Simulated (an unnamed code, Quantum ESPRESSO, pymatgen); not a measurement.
# SnO2 (Cassiterite): a ladder of relaxations against experiment, part 2 of 2

The experiment: a structure determination of SnO2 (Cassiterite) (doi:10.1107/S0108768197001468, 1997; from the Crystallography Open Database) gives coordinates of symmetry P4_2/mnm and, in the standard setting, a = 4.7374 Å, c = 3.1864 Å; the temperature isn't stated. The entry comes from a compilation or from a paper whose title names another subject. Of 4 other database entries left by a screen for date, conditions and known doubts (one for each paper, copies merged, outliers from papers on other subjects dropped), 4 agree within 0.3 % on the edges; their volumes differ by -0.1 to +0.6 %. The runs start from another database entry of the same phase, not among these (a = 4.7357 Å, c = 3.1873 Å). The calculations give a static lattice, without the thermal and zero-point expansion that the measured cell holds, so a cell somewhat smaller than measured can be the better one. How near does each level of theory come, and at what cost?

Plane-wave DFT relaxations.

So far, conv a (Å): step 2 (PBE, the base run) 4.83; step 3 (LDA) 4.72; step 4 (RPBE) 4.88; step 5 (r2SCAN, cutoff 500 eV) 4.76.

## Step 6: PBE (QE, GBRV)

Level of this step: DFT, PBE, plane waves, GBRV 1.5 ultrasoft potentials, scalar-relativistic, no spin, cell and ions relaxed at zero pressure, no thermal or zero-point expansion (Quantum ESPRESSO).

PBE is run once more in Quantum ESPRESSO, as an independent check.

The input, pw.in:

```
&control
  calculation = 'vc-relax'
  pseudo_dir = './'
  outdir = './tmp'
  disk_io = 'none'
  tstress = .true.
  tprnfor = .true.
  forc_conv_thr = 3.89e-04
  etot_conv_thr = 1.0e-4
  nstep = 60
/
&system
  ibrav = 0
  nat = 6
  ntyp = 2
  ecutwfc = 40
  ecutrho = 240
  occupations = 'smearing'
  smearing = 'fd'
  degauss = 0.00367
/
&electrons
  conv_thr = 3.0e-08
  mixing_beta = 0.4
  electron_maxstep = 120
/
&ions
/
&cell
  press_conv_thr = 0.15
/
ATOMIC_SPECIES
  Sn 118.710 sn_pbe_v1.4.uspp.F.UPF
  O 15.999 o_pbe_v1.2.uspp.F.UPF
CELL_PARAMETERS angstrom
  4.73570000 0.00000000 0.00000000
  0.00000000 4.73570000 0.00000000
  0.00000000 0.00000000 3.18732000
ATOMIC_POSITIONS crystal
  Sn 0.00000000 0.00000000 0.00000000
  Sn 0.50000000 0.50000000 0.50000000
  O 0.30530000 0.30530000 0.00000000
  O 0.19470000 0.80530000 0.50000000
  O 0.69470000 0.69470000 0.00000000
  O 0.80530000 0.19470000 0.50000000
K_POINTS automatic
  6 6 8 0 0 0
```

Command:

```
$ OMP_NUM_THREADS=1 mpirun -n 4 pw.x -nk 4 -in pw.in > pw.x.log
```

Numbers of over 12 decimals in the logs are rounded to 6 here.

The program printed:

```text
Program PWSCF v.7.5 starts

     This program is part of the open-source Quantum ESPRESSO suite
     for quantum simulation of materials; please cite
         "P. Giannozzi et al., J. Phys.:Condens. Matter 21 395502 (2009);
         "P. Giannozzi et al., J. Phys.:Condens. Matter 29 465901 (2017);
         "P. Giannozzi et al., J. Chem. Phys. 152 154105 (2020);
          URL
     in publications or presentations arising from this work. More details at

[...]
0.00000000   0.00000935   0.00000000            0.00        1.38        0.00
   0.00000000   0.00000000   0.00000673            0.00        0.00        0.99

     Message from routine punch:
     Nothing written, as per user request (disk_io='none')

     [... timings left out ...]
=------------------------------------------------------------------------------=
   JOB DONE.
=------------------------------------------------------------------------------=
[key lines of the parts left out:]
!    total energy              =    -447.80407657 Ry
the Fermi energy is     9.1100 ev
convergence has been achieved in  12 iterations
```

Conventional cell: a = 4.8287 Å (+1.93 %), c = 3.2400 Å (+1.68 %); volume 12.591 Å³ an atom.

PBE (QE, GBRV): volume error +5.6 %, against +5.5 % for PBE; the edges move by 0.06 % at most.

## Step 7: PBE-D3(BJ)

Semilocal functionals miss long-range dispersion, so an attractive term is added, which should shrink the cell.

The input, input.yaml:

```yaml
crystal:
  lattice:
    - [4.7357, 0.0, 0.0]
    - [0.0, 4.7357, 0.0]
    - [0.0, 0.0, 3.18732]
  atoms:
    - { symbol: Sn, position: [0.0, 0.0, 0.0] }
    - { symbol: Sn, position: [0.5, 0.5, 0.5] }
    - { symbol: O, position: [0.3053, 0.3053, 0.0] }
    - { symbol: O, position: [0.1947, 0.8053, 0.5] }
    - { symbol: O, position: [0.6947, 0.6947, 0.0] }
    - { symbol: O, position: [0.8053, 0.1947, 0.5] }
kpoints:
  mp_grid: { grid: [6, 6, 8] }
scf:
  occupations: { method: fermi_dirac, width: 0.05 }
hamiltonian:
  xc: pbe
  pseudopotentials: { kind: paw, paw: { folder: soft_1 } }
  dispersion: d3bj
relax:
  f_tol: 0.01
  max_steps: 60
  cell: { stress_tol: 0.02 }
output:
  forces: true
  stress: true
```

Command:

```
$ dft run input.yaml --threads 4 --pin off --max-ram 10240MiB --backend cpu --events-out ev --progress --plain --runs-dir out
```

The program printed:

```text
[...]
Crystal: 6 atoms, lattice volume = 71.482 Å³
Basis set: ecut = 420 eV, 1411 PW (Γ), exchange–correlation on 64×64×48 points (8 copies of the dense FFT grid, shifted against one another)
Bands: 32, of which v1, the nominal top of the filled ones, is band 26 counted from 1 (25 counted from 0)
Symmetry: 16 space group operations
[...]
k-points: 50 of 288
[...]
cell:  # Å, volume = 74.2161 Å³
    - [4.793582, 0, 0.0]
    - [0, 4.793582, 0.0]
    - [0.0, 0.0, 3.229818]
  atoms:
    - { symbol: Sn, position: [0, 0, 0.0] }
    - { symbol: Sn, position: [0.500000, 0.500000, 0.500000] }
    - { symbol: O, position: [0.306233, 0.306233, 0.0] }
    - { symbol: O, position: [0.193767, 0.806233, 0.500000] }
    - { symbol: O, position: [0.693767, 0.693767, 0.0] }
    - { symbol: O, position: [0.806233, 0.193767, 0.500000] }
[key lines of the parts left out:]
SCF converged after 5 iterations
Free energy (F): -14319.429983 eV
Fermi energy:    9.454674 eV
P = ⅓ Tr σ = 0.0075 GPa (0.075 kbar)
```

The job ended after 11 s (4 threads; peak memory 0.45 GiB; 42 s of CPU time).

Conventional cell: a = 4.7936 Å (+1.19 %), c = 3.2298 Å (+1.36 %); volume 12.369 Å³ an atom.

PBE-D3(BJ): volume error +3.8 %, against +5.5 % for PBE; the edges move by 0.70 % at most.

## Step 8: PBE-D4

Semilocal functionals miss long-range dispersion, so an attractive term is added, which should shrink the cell. D4 scales its coefficients with the atomic charges, which D3 doesn't.

input.yaml: that of step 7 with these lines changed.

```diff
@@ -19,3 +19,3 @@
   pseudopotentials: { kind: paw, paw: { folder: soft_1 } }
-  dispersion: d3bj
+  dispersion: d4
 relax:
```

The program printed:

```text
[...]
Crystal: 6 atoms, lattice volume = 71.482 Å³
Basis set: ecut = 420 eV, 1411 PW (Γ), exchange–correlation on 64×64×48 points (8 copies of the dense FFT grid, shifted against one another)
Bands: 32, of which v1, the nominal top of the filled ones, is band 26 counted from 1 (25 counted from 0)
Symmetry: 16 space group operations
[...]
k-points: 50 of 288
[...]
cell:  # Å, volume = 74.0185 Å³
    - [4.788222, 0, 0.0]
    - [0, 4.788222, 0.0]
    - [0.0, 0.0, 3.228434]
  atoms:
    - { symbol: Sn, position: [0, 0, 0.0] }
    - { symbol: Sn, position: [0.5, 0.5, 0.5] }
    - { symbol: O, position: [0.306184, 0.306184, 0.0] }
    - { symbol: O, position: [0.193816, 0.806184, 0.5] }
    - { symbol: O, position: [0.693816, 0.693816, 0.0] }
    - { symbol: O, position: [0.806184, 0.193816, 0.5] }
[key lines of the parts left out:]
SCF converged after 5 iterations
Free energy (F): -14319.703845 eV
Fermi energy:    9.506939 eV
P = ⅓ Tr σ = 0.0052 GPa (0.052 kbar)
```

Run time: 12 s. Hardware: 4 threads; peak memory 0.46 GiB; 45 s of CPU time.

Conventional cell: a = 4.7882 Å (+1.07 %), c = 3.2284 Å (+1.32 %); volume 12.336 Å³ an atom.

PBE-D4: volume error +3.5 %, against +5.5 % for PBE; the edges move by 0.81 % at most.

## Step 9: r2SCAN+rVV10

Semilocal functionals miss long-range dispersion, so an attractive term is added, which should shrink the cell. rVV10 is a nonlocal functional of the density, not a sum over atom pairs. The cutoff is 500 eV.

input.yaml: that of step 8 with these lines changed.

```diff
@@ -17,5 +17,5 @@
 hamiltonian:
-  xc: pbe
+  xc: r2scan
   pseudopotentials: { kind: paw, paw: { folder: soft_1 } }
-  dispersion: d4
+  dispersion: rvv10
 relax:
```

The program printed:

```text
[...]
Crystal: 6 atoms, lattice volume = 71.482 Å³
Basis set: ecut = 500 eV, 1835 PW (Γ), exchange–correlation on 160×160×108 points (64 copies of the dense FFT grid, shifted against one another)
Bands: 32, of which v1, the nominal top of the filled ones, is band 26 counted from 1 (25 counted from 0)
Symmetry: 16 space group operations
[...]
k-points: 50 of 288
[...]
cell:  # Å, volume = 71.9493 Å³
    - [4.743332, 0, 0.0]
    - [0, 4.743332, 0.0]
    - [0.0, 0.0, 3.197861]
  atoms:
    - { symbol: Sn, position: [0, 0, 0.0] }
    - { symbol: Sn, position: [0.500000, 0.500000, 0.5] }
    - { symbol: O, position: [0.305748, 0.305748, 0.0] }
    - { symbol: O, position: [0.194252, 0.805748, 0.5] }
    - { symbol: O, position: [0.694252, 0.694252, 0.0] }
    - { symbol: O, position: [0.805748, 0.194252, 0.5] }
[key lines of the parts left out:]
SCF converged after 5 iterations
Free energy (F): -14347.771271 eV
Fermi energy:    9.955822 eV
P = ⅓ Tr σ = -0.0033 GPa (-0.033 kbar)
```

The job ended after 23 s (4 threads; peak memory 0.68 GiB; 89 s of CPU time).

Conventional cell: a = 4.7433 Å (+0.13 %), c = 3.1979 Å (+0.36 %); volume 11.992 Å³ an atom.

r2SCAN+rVV10: volume error +0.6 %, against +1.3 % for r2SCAN; the edges move by 0.32 % at most.

## Step 10: All runs together

| run | Δa (%) | Δc (%) | c/a | ΔV (%) | largest atom shift from the start (Å) | wall time |
| --- | --- | --- | --- | --- | --- | --- |
| PBE | +1.90 | +1.62 | 0.6708 | +5.5 | 0.009 | 13 s |
| LDA | -0.36 | +0.08 | 0.6756 | -0.7 | 0.005 | 9.6 s |
| RPBE | +2.93 | +2.06 | 0.6670 | +8.1 | 0.011 | 13 s |
| r2SCAN | +0.45 | +0.43 | 0.6725 | +1.3 | 0.004 | 20 s |
| PBE (QE, GBRV) | +1.93 | +1.68 | 0.6710 | +5.6 | 0.009 | – |
| PBE-D3(BJ) | +1.19 | +1.36 | 0.6738 | +3.8 | 0.006 | 11 s |
| PBE-D4 | +1.07 | +1.32 | 0.6742 | +3.5 | 0.006 | 12 s |
| r2SCAN+rVV10 | +0.13 | +0.36 | 0.6742 | +0.6 | 0.003 | 23 s |

The measured c/a is 0.6726. Shifts are changes of fractional coordinates times the final cell. The unnamed code times are on 4 threads of Arm Neoverse V1, shared host.

## Step 11: What came out

| Property | Result |
| --- | --- |
| measured volume | 11.919 Å³ an atom |
| range over the levels shown, base settings | -0.7 to +8.1 % |
| a, r2SCAN+rVV10 | 4.7433 Å (measured 4.7374 Å) |
| c, r2SCAN+rVV10 | 3.1979 Å (measured 3.1864 Å) |

Among the levels shown here at base settings, second runs of a level in another program or with other potentials apart, nearest the measured volume is r2SCAN+rVV10 (+0.6 %) and furthest RPBE (+8.1 %). Thermal and zero-point motion add to the measured volume, from a few tenths of a percent in stiff or open networks to a few percent in soft salts, soft metals and crystals of the lightest elements, and a static lattice lacks it, so the fair target lies somewhat below the measured value, by an amount that wasn't calculated. The other entries differ from the reference by up to 0.6 % in volume. The order among levels that lie close together is therefore not settled, and convergence was looked at for the base level at most. LDA and PBE bracket the measured volume, as they mostly do. Dispersion changes the volume by -1.7 points in PBE-D3(BJ), -2.0 points in PBE-D4 and -0.7 points in r2SCAN+rVV10. PBE (QE, GBRV) lands +0.1 points from the PBE run in the unnamed code; its own cutoff and mesh weren't tested. Among the unnamed-code levels shown, wall times run from 9.6 s (LDA) to 23 s (r2SCAN+rVV10); they depend on the number of relaxation steps and on a shared host as well as on the functional. The series held 16 more runs that this account leaves out, of which 6 used unsound settings on purpose. A further level at base settings is among them, so «nearest», «furthest» and the ranges hold for the levels shown alone.

[Logs are printed without paths, hosts, clocks, repeated set-up lines and the standing remarks that a program may print on its own settings, such as how far it seeks lower states.]

[Hosts, paths, dates, database ids (printed as entryN), source tags and the programs' standing remarks are cut or masked in the printed files.]

[Quantum ESPRESSO's closing line is left out.]
